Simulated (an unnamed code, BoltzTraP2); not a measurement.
## TlBr: deformation potentials from strained cells

Wanted: volume and shear deformation potentials of TlBr, with elastic constants from the same runs. The cell was relaxed beforehand at this level; its volume lies 12.2 % under that of the starting entry.

Calculated with the unnamed code; DFT LDA, scalar-relativistic, plane waves, PAW.

Report form: the programs' logs are mostly left out.

## (1) Starting point

Symmetry: Cmcm, No. 63, orthorhombic system. Conventional cell: a = 4.257 Å, b = 11.875 Å, c = 4.749 Å, α = 90.00°, β = 90.00°, γ = 90.00°. Tl has 5 Br at 3.04 to 3.21 Å nearest. Nearest to Br lie 5 Tl at 3.04 to 3.21 Å. Farther neighbours and most contacts between anions are not listed.

As a file:

```cif
data_structure
_symmetry_space_group_name_H-M 'Cmcm'
_symmetry_Int_Tables_number 63
_cell_length_a 4.2566
_cell_length_b 11.8749
_cell_length_c 4.7490
_cell_angle_alpha 90.000
_cell_angle_beta 90.000
_cell_angle_gamma 90.000
_cell_volume 240.05
loop_
_atom_site_label
_atom_site_type_symbol
_atom_site_symmetry_multiplicity
_atom_site_Wyckoff_symbol
_atom_site_fract_x
_atom_site_fract_y
_atom_site_fract_z
_atom_site_occupancy
Tl1 Tl 4 c 0.00000 0.60589 0.75000 1
Br1 Br 4 c 0.50000 0.63809 0.25000 1
```

## (2) Tight relaxation

The runs that follow take small differences, which need a base closer to rest than an ordinary relaxation gives.

File input.yaml:

```yaml
crystal:
  lattice:
    - [2.1282940929, -5.9374314774, 0.0]
    - [2.1282940929, 5.9374314774, 0.0]
    - [0.0, 0.0, 4.7490062169]
  atoms:
    - { symbol: Tl, position: [0.3941121067, 0.6058878933, 0.75] }
    - { symbol: Tl, position: [0.6058878933, 0.3941121067, 0.25] }
    - { symbol: Br, position: [0.8619143709, 0.1380856291, 0.25] }
    - { symbol: Br, position: [0.1380856291, 0.8619143709, 0.75] }
kpoints:
  mp_grid: { grid: [8, 8, 6] }
hamiltonian:
  xc: lda
scf:
  occupations: { method: fixed }
output:
  forces: true
  stress: true
  eigenvalues: true
  write_density: true
  write_potential: true
  elf: true
  volumetric_format: npy
relax:
  adjacent_minimum: "off"
  f_tol: 0.001
  max_steps: 60
  cell: { stress_tol: 0.01 }
```

Command:

```console
> dft run input.yaml --threads 2 --pin off --max-ram 5120MiB --backend cpu --events-out ev --progress --plain --runs-dir out
```

It took 19 s on 2 threads of Intel Xeon 6975P-C (Granite Rapids), shared host; peak memory 0.56 GiB; 38 s of CPU time.

Step by step:

```
step  energy less that of the first step (eV)  largest force component (eV/Å)  pressure (GPa)  volume (Å³)
   1                                   0.0000                          0.0039            0.00       120.02
   2                                   0.0000                          0.0022            0.00       120.02
   3                                  -0.0001                          0.0011            0.01       120.01
   4                                  -0.0001                          0.0018           -0.01       120.07
   5                                  -0.0001                          0.0005            0.00       120.04
  6*                                  -0.0001                          0.0005            0.00       120.04
```

Relaxation steps marked * repeat the geometry before them on a plane-wave basis chosen anew for their cell, so energy and pressure can jump there.

The run keeps the 8 symmetry operations that it works with, so distortions that break them were not tested.

```
conventional cell, symmetrised  before   after  change
                         a (Å)   4.257   4.273  +0.4 %
                         b (Å)  11.875  11.880  +0.0 %
                         c (Å)   4.749   4.729  -0.4 %
              volume (Å³/atom)   30.01   30.01  +0.0 %
```

Final coordinates:

```cif
data_structure
_symmetry_space_group_name_H-M 'P 1'
_symmetry_Int_Tables_number 1
_cell_length_a 6.3128
_cell_length_b 6.3128
_cell_length_c 4.7287
_cell_angle_alpha 90.000
_cell_angle_beta 90.000
_cell_angle_gamma 140.432
_cell_volume 120.04
loop_
_atom_site_label
_atom_site_type_symbol
_atom_site_fract_x
_atom_site_fract_y
_atom_site_fract_z
_atom_site_occupancy
Tl1 Tl 0.39412 0.60588 0.75000 1
Tl2 Tl 0.60588 0.39412 0.25000 1
Br3 Br 0.86149 0.13851 0.25000 1
Br4 Br 0.13851 0.86149 0.75000 1
```

This step gave:

```
free energy                         : -27683.8617 eV
pressure                            : 9.65e-4 GPa
energy per atom                     : -6920.9654 eV
volume per atom                     : 30.01 Å³
VBM k                               : -0.5, -0.5, 0.3333
CBM k                               : -0.5, -0.5, 0.3333
gap on the ground-state mesh        : 1.767 eV
direct gap on the ground-state mesh : 1.767 eV
```

The cell grew by 0.0 % in volume. From the first step to the last the energy fell by 0.000 eV, across changes of basis, and the largest move was 0.005 Å (Br3 and 1 other atom alike).

## (3) Effective masses

Central differences along 13 directions give the curvature at each extremum. Two step lengths are used, which the caption names.

File input.yaml:

```yaml
crystal:
  lattice:
    - [2.1367276906, -5.9401741779, 0.0]
    - [2.1367276906, 5.9401741779, 0.0]
    - [0.0, 0.0, 4.7287025426]
  atoms:
    - { symbol: Tl, position: [0.3941227123, 0.6058772877, 0.75] }
    - { symbol: Tl, position: [0.6058772877, 0.3941227123, 0.25] }
    - { symbol: Br, position: [0.8614859744, 0.1385140256, 0.25] }
    - { symbol: Br, position: [0.1385140256, 0.8614859744, 0.75] }
kpoints:
  mp_grid: { grid: [8, 8, 6] }
hamiltonian:
  xc: lda
scf:
  occupations: { method: gaussian, width: 0.01 }
  n_extra_bands: 10
output:
  eigenvalues: true
  eigenstates:
    kpoints:
      - [-0.5, -0.5, 0.373899097]
      - [-0.497279434, -0.497279434, 0.373899097]
      - [-0.507563265, -0.492436735, 0.373899097]
      - [-0.5, -0.5, 0.379919868]
      - [-0.503424305, -0.492728233, 0.373899097]
      - [-0.492728233, -0.503424305, 0.373899097]
      - [-0.498076269, -0.498076269, 0.378156425]
      - [-0.498076269, -0.498076269, 0.369641769]
      [... 204 more points cut here ...]
checkpoint:
  read: start.run
  write: ck
  compress: false
  write_wavefunctions: false
  write_every: 100000
```

The job ended after 9.6 s (2 threads; peak memory 0.65 GiB).

This step gave:

- gap: 1.635 eV
- least direct gap at the extrema: 1.635 eV

Principal masses from central differences at 0.008 and 0.03 1/Å; none where several bands meet, where no mass tensor could be fitted or where the gap at the point is too small for a parabola. Band extrema:

```
      band            point      k1      k2      k3  valleys in the zone  degeneracy  E - E_VBM (eV)  direct gap there (eV)  m1 (m_e)  m2 (m_e)  m3 (m_e)  DOS mass of one valley (m_e)  conductivity mass (m_e)  non-parabolicity (1/eV)
conduction  (-0.5,0.5,0.37)    -0.5    -0.5  0.3739                    2           1           1.635                  1.635      0.16     0.242     0.286                         0.223                    0.216                        -
conduction   Γ-SIGMA_0 0.75  0.2108  0.2108       0                    2           1           1.716                  2.188     0.237     0.251     0.259                         0.249                    0.249                        -
   valence  (-0.5,0.5,0.38)    -0.5    -0.5  0.3778                    2           1               0                  1.635     0.206     0.424     0.586                         0.371                    0.336                        -
   valence                Z       0       0    -0.5                    1           2         -0.2827                  3.184         -         -         -                             -                        -                        -
```

The refined gap is 1.635 eV, 132 meV under the value on the ground-state mesh, which misses an extremum. Spin–orbit coupling is left out, and with these heavy atoms it can move the edges and change the masses.

## (4) Strained cell: uniform, +0.5 %

Uniform scaling of the cell gives the volume potentials and the stiffness against it.

The cell differs from the one that the last finished run ended in (a 6.313 → 6.344 Å, b 6.313 → 6.344 Å, c 4.729 → 4.752 Å).

File input.yaml:

```yaml
crystal:
  lattice:
    - [2.1474113291, -5.9698750488, 0.0]
    - [2.1474113291, 5.9698750488, 0.0]
    - [0.0, 0.0, 4.7523460553]
  atoms:
    - { symbol: Tl, position: [0.3941227123, 0.6058772877, 0.75] }
    - { symbol: Tl, position: [0.6058772877, 0.3941227123, 0.25] }
    - { symbol: Br, position: [0.8614859744, 0.1385140256, 0.25] }
    - { symbol: Br, position: [0.1385140256, 0.8614859744, 0.75] }
kpoints:
  mp_grid: { grid: [6, 6, 6] }
hamiltonian:
  xc: lda
scf:
  occupations: { method: gaussian, width: 0.01 }
  n_extra_bands: 7
output:
  forces: true
  stress: true
  eigenvalues: true
  eigenstates:
    kpoints:
      - [0.5, 0.5, -0.373899097]
      - [-0.210803164, -0.210803164, 0.0]
      - [0.5, 0.5, -0.377773785]
  write_potential: true
  volumetric_format: npy
relax:
  adjacent_minimum: "off"
  f_tol: 0.002
  max_steps: 30
```

The job ended after 8.1 s (2 threads; peak memory 0.5 GiB; 15 s of CPU time).

Step by step:

```
step  energy less that of the first step (eV)  largest force component (eV/Å)
   1                                   0.0000                          0.0249
   2                                  -0.0002                          0.0096
   3                                  -0.0003                          0.0001
```

Forces are held to the 8 operations that the run works with; a distortion that breaks them can't arise in this run.

The atoms that moved most (Å):

```
atom     dx      dy     dz  length
 Tl1  0.000   0.012  0.000   0.012
 Tl2  0.000  -0.012  0.000   0.012
 Br3  0.000  -0.005  0.000   0.005
 Br4  0.000   0.005  0.000   0.005
```

Final coordinates:

```cif
data_structure
_symmetry_space_group_name_H-M 'P 1'
_symmetry_Int_Tables_number 1
_cell_length_a 6.3444
_cell_length_b 6.3444
_cell_length_c 4.7523
_cell_angle_alpha 90.000
_cell_angle_beta 90.000
_cell_angle_gamma 140.432
_cell_volume 121.85
loop_
_atom_site_label
_atom_site_type_symbol
_atom_site_fract_x
_atom_site_fract_y
_atom_site_fract_z
_atom_site_occupancy
Tl1 Tl 0.39316 0.60684 0.75000 1
Tl2 Tl 0.60684 0.39316 0.25000 1
Br3 Br 0.86194 0.13806 0.25000 1
Br4 Br 0.13806 0.86194 0.75000 1
```

From the run's Fermi level; bands 1 to 20 are filled. Levels at the listed points:

```
     k1       k2       k3  band 18 (eV)  band 19 (eV)  band 20 (eV)  band 21 (eV)  band 22 (eV)  band 23 (eV)
    0.5      0.5  -0.3739         -2.24        -1.443       -0.8391        0.8302         1.837         4.206
-0.2108  -0.2108        0         -2.28        -1.567        -1.285        0.9121         2.052           2.2
    0.5      0.5  -0.3778        -2.237        -1.437       -0.8375        0.8293         1.824         4.195
```

The pressure is -0.40 GPa.

## (5) Strained cell: uniform, -0.5 %

The opposite sign, so that central differences cancel the even orders.

The cell differs from the one that the last finished run ended in (a 6.344 → 6.281 Å, b 6.344 → 6.281 Å, c 4.752 → 4.705 Å).

Edit input.yaml of step 4 so:

```diff
@@ -2,5 +2,5 @@
   lattice:
-    - [2.1474113291, -5.9698750488, 0.0]
-    - [2.1474113291, 5.9698750488, 0.0]
-    - [0.0, 0.0, 4.7523460553]
+    - [2.1260440522, -5.910473307, 0.0]
+    - [2.1260440522, 5.910473307, 0.0]
+    - [0.0, 0.0, 4.7050590299]
   atoms:
```

Run time: 8 s. Hardware: 2 threads; peak memory 0.49 GiB; 15 s of CPU time.

Step by step:

```
step  energy less that of the first step (eV)  largest force component (eV/Å)
   1                                   0.0000                          0.0258
   2                                  -0.0002                          0.0079
   3                                  -0.0003                          0.0001
```

The run keeps the 8 symmetry operations that it works with, so distortions that break them were not tested.

The atoms that moved most (Å):

```
atom     dx      dy     dz  length
 Tl1  0.000  -0.010  0.000   0.010
 Tl2  0.000   0.010  0.000   0.010
```

Final coordinates:

```xyz
4
Lattice="2.1260 -5.9105 0.0000 2.1260 5.9105 0.0000 0.0000 0.0000 4.7051" Properties=species:S:1:pos:R:3 pbc="T T T"
Tl    2.1260    1.2412    3.5288
Tl    2.1260   -1.2412    1.1763
Br    2.1260   -4.2687    1.1763
Br    2.1260    4.2687    3.5288
```

From the run's Fermi level; bands 1 to 20 are filled. Levels at the listed points:

```
     k1       k2       k3  band 18 (eV)  band 19 (eV)  band 20 (eV)  band 21 (eV)  band 22 (eV)  band 23 (eV)
    0.5      0.5  -0.3739        -2.288        -1.459       -0.8022        0.8005         1.903         4.244
-0.2108  -0.2108        0        -2.333        -1.542        -1.298          0.88         2.042         2.147
    0.5      0.5  -0.3778        -2.285        -1.453       -0.8029        0.8027          1.89         4.233
```

The pressure is 0.43 GPa.

From the first step to the last the energy fell by 0.000 eV, and the largest move was 0.010 Å (Tl1 and 1 other atom alike).

## (6) Strained cell: along x, +0.5 %

A stretch along x gives the potentials and stresses for that axis.

The cell differs from the one that the last finished run ended in (a 6.281 → 6.316 Å, b 6.281 → 6.316 Å, c 4.705 → 4.729 Å).

Edit input.yaml of step 5 so:

```diff
@@ -2,5 +2,5 @@
   lattice:
-    - [2.1260440522, -5.910473307, 0.0]
-    - [2.1260440522, 5.910473307, 0.0]
-    - [0.0, 0.0, 4.7050590299]
+    - [2.1474113291, -5.9401741779, 0.0]
+    - [2.1474113291, 5.9401741779, 0.0]
+    - [0.0, 0.0, 4.7287025426]
   atoms:
```

It took 7.2 s on 2 threads; peak memory 0.51 GiB; 14 s of CPU time.

No atom moved by 0.005 Å in the relaxation.

From the run's Fermi level; bands 1 to 20 are filled. Levels at the listed points:

```
     k1       k2       k3  band 18 (eV)  band 19 (eV)  band 20 (eV)  band 21 (eV)  band 22 (eV)  band 23 (eV)
    0.5      0.5  -0.3739        -2.245        -1.455       -0.8269        0.8167          1.86         4.193
-0.2108  -0.2108        0        -2.289        -1.547         -1.28        0.9135          2.07         2.188
    0.5      0.5  -0.3778        -2.242        -1.449       -0.8264        0.8168         1.847         4.182
```

## (7) Strained cell: along x, -0.5 %

The same strain reversed: the difference of the two runs gives the linear term.

The cell differs from the one that the last finished run ended in (γ 140.2 → 140.6°; other edges change by under 0.2 %).

Edit input.yaml of step 6 so:

```diff
@@ -2,4 +2,4 @@
   lattice:
-    - [2.1474113291, -5.9401741779, 0.0]
-    - [2.1474113291, 5.9401741779, 0.0]
+    - [2.1260440522, -5.9401741779, 0.0]
+    - [2.1260440522, 5.9401741779, 0.0]
     - [0.0, 0.0, 4.7287025426]
```

The job ended after 7.5 s (2 threads; peak memory 0.51 GiB; 14 s of CPU time).

Hardly anything moved in the relaxation; the energy changed by under 0.2 meV an atom.

From the run's Fermi level; bands 1 to 20 are filled. Levels at the listed points:

```
     k1       k2       k3  band 18 (eV)  band 19 (eV)  band 20 (eV)  band 21 (eV)  band 22 (eV)  band 23 (eV)
    0.5      0.5  -0.3739        -2.281        -1.446       -0.8129        0.8126          1.88          4.26
-0.2108  -0.2108        0        -2.322        -1.563        -1.301        0.8791         2.026         2.159
    0.5      0.5  -0.3778        -2.278         -1.44       -0.8124        0.8137         1.867         4.249
```

## (8) Strained cell: along y, +0.5 %

A stretch along y gives the potentials and stresses for that axis.

The cell differs from the one that the last finished run ended in (a 6.309 → 6.341 Å, b 6.309 → 6.341 Å).

Edit input.yaml of step 7 so:

```diff
@@ -2,4 +2,4 @@
   lattice:
-    - [2.1260440522, -5.9401741779, 0.0]
-    - [2.1260440522, 5.9401741779, 0.0]
+    - [2.1367276906, -5.9698750488, 0.0]
+    - [2.1367276906, 5.9698750488, 0.0]
     - [0.0, 0.0, 4.7287025426]
```

Wall time 6.8 s (2 threads); peak memory 0.51 GiB.

From the run's Fermi level; bands 1 to 20 are filled. Levels at the listed points:

```
     k1       k2       k3  band 18 (eV)  band 19 (eV)  band 20 (eV)  band 21 (eV)  band 22 (eV)  band 23 (eV)
    0.5      0.5  -0.3739        -2.268        -1.447       -0.8262        0.8234         1.864          4.23
-0.2108  -0.2108        0        -2.299        -1.542        -1.292           0.9         2.051         2.202
    0.5      0.5  -0.3778        -2.265        -1.441       -0.8252        0.8236         1.851         4.219
```

## (9) Strained cell: along y, -0.5 %

The cell differs from the one that the last finished run ended in (a 6.341 → 6.285 Å, b 6.341 → 6.285 Å, γ 140.6 → 140.2°).

Edit input.yaml of step 8 so:

```diff
@@ -2,4 +2,4 @@
   lattice:
-    - [2.1367276906, -5.9698750488, 0.0]
-    - [2.1367276906, 5.9698750488, 0.0]
+    - [2.1367276906, -5.910473307, 0.0]
+    - [2.1367276906, 5.910473307, 0.0]
     - [0.0, 0.0, 4.7287025426]
```

Elapsed: 7.9 s, on 2 threads; peak memory 0.48 GiB.

From the run's Fermi level; bands 1 to 20 are filled. Levels at the listed points:

```
     k1       k2       k3  band 18 (eV)  band 19 (eV)  band 20 (eV)  band 21 (eV)  band 22 (eV)  band 23 (eV)
    0.5      0.5  -0.3739        -2.259        -1.454       -0.8135        0.8056         1.876         4.222
-0.2108  -0.2108        0        -2.313        -1.569        -1.288        0.8924         2.044         2.144
    0.5      0.5  -0.3778        -2.256        -1.448       -0.8136        0.8065         1.862         4.211
```

## (10) Strained cell: along z, +0.5 %

A stretch along z gives the potentials and stresses for that axis.

Edit input.yaml of step 9 so:

```diff
@@ -2,5 +2,5 @@
   lattice:
-    - [2.1367276906, -5.910473307, 0.0]
-    - [2.1367276906, 5.910473307, 0.0]
-    - [0.0, 0.0, 4.7287025426]
+    - [2.1367276906, -5.9401741779, 0.0]
+    - [2.1367276906, 5.9401741779, 0.0]
+    - [0.0, 0.0, 4.7523460553]
   atoms:
```

Elapsed: 7.2 s, on 2 threads; peak memory 0.51 GiB; 14 s of CPU time.

From the run's Fermi level; bands 1 to 20 are filled. Levels at the listed points:

```
     k1       k2       k3  band 18 (eV)  band 19 (eV)  band 20 (eV)  band 21 (eV)  band 22 (eV)  band 23 (eV)
    0.5      0.5  -0.3739        -2.253        -1.442       -0.8251        0.8185         1.853         4.237
-0.2108  -0.2108        0        -2.303        -1.589        -1.292        0.8916         2.028         2.156
    0.5      0.5  -0.3778        -2.249        -1.436        -0.824        0.8184         1.839         4.226
```

(Continued in part 2 of 2.)

[Launcher and loader lines and one remark on files are left out of these logs.]

[Logs are printed without paths, hosts, clocks, repeated set-up lines and the standing remarks that a program may print on its own settings, such as how far it seeks lower states.]

[Hosts, paths, dates, database ids (printed as entryN), source tags and the programs' standing remarks are cut or masked in the printed files.]
